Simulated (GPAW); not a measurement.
BaO2 (Cmmm), treated twice.

Symmetry: Cmmm, No. 65, orthorhombic system. Conventional cell: a = 3.875 Å, b = 7.921 Å, c = 3.664 Å, α = 90.00°, β = 90.00°, γ = 90.00°. Nearest to Ba lie 8 O at 2.77 Å. Nearest to O lie 1 O at 1.52 Å and 4 Ba at 2.77 Å. Farther neighbours and most contacts between anions are not listed.

```
Ba O
1.0
     1.93770   -3.96047    0.00000
     1.93770    3.96047    0.00000
     0.00000    0.00000    3.66374
Ba O
1 2
Direct
  0.00000 0.00000 0.00000
  0.40385 0.59615 0.50000
  0.59615 0.40385 0.50000
```

The cell and positions are those that the Materials Project relaxed with its own functionals (PBE, PBE+U or r2SCAN), kept fixed. Spin-orbit coupling is left out unless a run names it.

The first (GPAW, G0W0 on LDA, PAW, 4×4×4 mesh, 120 bands, screening to 96 eV, Godby-Needs plasmon pole) moved the gap on the mesh from 2.18 eV to 3.98 eV.

Question: What gap does the second give (GPAW, one-shot HSE06 on LDA, PAW, 4×4×4 mesh, static)?

4.34 eV, that is +0.36 eV from the first. A hybrid holds a fixed share of exchange, and no screening is computed.

The 4×4×4 mesh is coarse for this cell, which bears on the long-range parts of exchange and screening.

Wall times in the study that this comes from, which may hold more runs than are used here (GPAW, BaO2, 3 atoms, cutoff 600 eV), all on 4 MPI ranks of Arm Neoverse N1, shared host:

| run | level | k-mesh | bands | screening cutoff | frequencies | wall time |
| --- | --- | --- | --- | --- | --- | --- |
| SCF | LDA | 8×8×6 | – | – | – | 29 s |
| states at fixed density | LDA | 4×4×4 | 268 | – | – | 79 s |
| G0W0 | LDA | 4×4×4 | 120 | 96 eV | plasmon pole | 2.1 min |
| hybrid levels | HSE06 on LDA | 4×4×4 | – | – | – | 5 s |

Each time is that of one step. Some steps read the files of earlier runs, which need not all be listed here.

[Paths, hosts, dates, memory and timing lines, banners, echoed tables and standing remarks are left out of the program output.]

[Logs are printed without paths, hosts, clocks, repeated set-up lines and the standing remarks that a program may print on its own settings, such as how far it seeks lower states.]

[Runs of the session that timed out or met a known fault of the program may be left out.]

[Hosts, paths, dates, database ids (printed as entryN), source tags and the programs' standing remarks are cut or masked in the printed files.]
